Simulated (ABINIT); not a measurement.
Related calculations, starting from BN (Qingsongite).

```xyz
2
Lattice="0.0000 1.8075 1.8075 1.8075 0.0000 1.8075 1.8075 1.8075 0.0000" Properties=species:S:1:pos:R:3 pbc="T T T"
B     0.0000    0.0000    0.0000
N     0.9037    0.9038    0.9037
```

The cell and positions come from the Crystallography Open Database and are kept as given unless a step says otherwise.

G0W0 on LDA (6×6×6 mesh, Godby-Needs plasmon pole), bands and screening cutoff raised together. Program: ABINIT 10.8.3.

| run | 1000 / bands | G0W0 gap (eV) |
| --- | --- | --- |
| 303 bands, screening to 598.7 eV | 3.3 | 6.355 |
| 210 bands, screening to 466.9 eV | 4.762 | 6.333 |
| 143 bands, screening to 359.2 eV | 6.993 | 6.297 |
| 63 bands, screening to 203.5 eV | 15.87 | 6.160 |
| 41 bands, screening to 149.7 eV | 24.39 | 6.112 |

Q: Fit the values against 1000 / bands by a straight line and predict the withheld run, 94 bands, screening to 269.4 eV (1000 / bands = 10.64). How good is the prediction?

Least squares: the means are x = 11.06 and y = 6.251 eV; Σ(x − x̄)(y − ȳ) = -3.801 and Σ(x − x̄)² = 317.3, so the slope is -0.01198.

G0W0: 6.384 −0.01198 x eV, with an r.m.s. residual of 0.018 eV. It predicts 6.256 eV; the run gave 6.241 eV, a miss of −0.015 eV, 6 % of the range of the series. The prediction is good.

With all rows in place the slope between neighbours lies between -0.01614 and -0.005636, so the series is no line and its intercept is not to be trusted; the two rows nearest to it give 6.405 eV.

Limits: not at the basis limit; coarse k mesh.

Measured cost of this study's runs, whether or not they are used above (ABINIT, LDA, BN, 2 atoms, cutoff 36 Ha), all on 4 MPI ranks of Arm Neoverse V1, shared host:

| run | k-mesh | bands | screening cutoff | frequencies | wall time |
| --- | --- | --- | --- | --- | --- |
| SCF | 10×10×10 | – | – | – | 4.8 s |
| states at fixed density | 6×6×6 | 311 | – | – | 5.8 s |
| screening | 6×6×6 | 41 | 5.5 Ha | plasmon pole | 8.2 s |
| G0W0 self-energy | 6×6×6 | 41 | 5.5 Ha | plasmon pole | 3 s |
| screening | 6×6×6 | 63 | 7.5 Ha | plasmon pole | 9.5 s |
| G0W0 self-energy | 6×6×6 | 63 | 7.5 Ha | plasmon pole | 3.6 s |
| screening | 6×6×6 | 94 | 9.9 Ha | plasmon pole | 17 s |
| G0W0 self-energy | 6×6×6 | 94 | 9.9 Ha | plasmon pole | 7.9 s |
| screening | 6×6×6 | 143 | 13.2 Ha | plasmon pole | 59 s |
| G0W0 self-energy | 6×6×6 | 143 | 13.2 Ha | plasmon pole | 22 s |
| screening | 6×6×6 | 210 | 17.2 Ha | plasmon pole | 2.1 min |
| G0W0 self-energy | 6×6×6 | 210 | 17.2 Ha | plasmon pole | 77 s |
| screening | 6×6×6 | 303 | 22 Ha | plasmon pole | 4.7 min |
| G0W0 self-energy | 6×6×6 | 303 | 22 Ha | plasmon pole | 3.7 min |

Each time is that of one step. Some steps read the files of earlier runs, which need not all be listed here.

[Paths, hosts, dates, memory and timing lines, banners, echoed tables and standing remarks are left out of the program output.]

[Logs are printed without paths, hosts, clocks, repeated set-up lines and the standing remarks that a program may print on its own settings, such as how far it seeks lower states.]

[Runs of the session that timed out or met a known fault of the program may be left out.]

[Hosts, paths, dates, database ids (printed as entryN), source tags and the programs' standing remarks are cut or masked in the printed files.]

[G0W0 gaps are taken among the corrected bands and points alone; a level outside them can change the order at an edge.]

[Where the unnamed code stands beside ABINIT at settings called matched, ABINIT's density can come from a denser mesh and the files from another edition; pairs whose starting gaps differed by over 0.03 eV were left out, so agreement reads better than it is.]
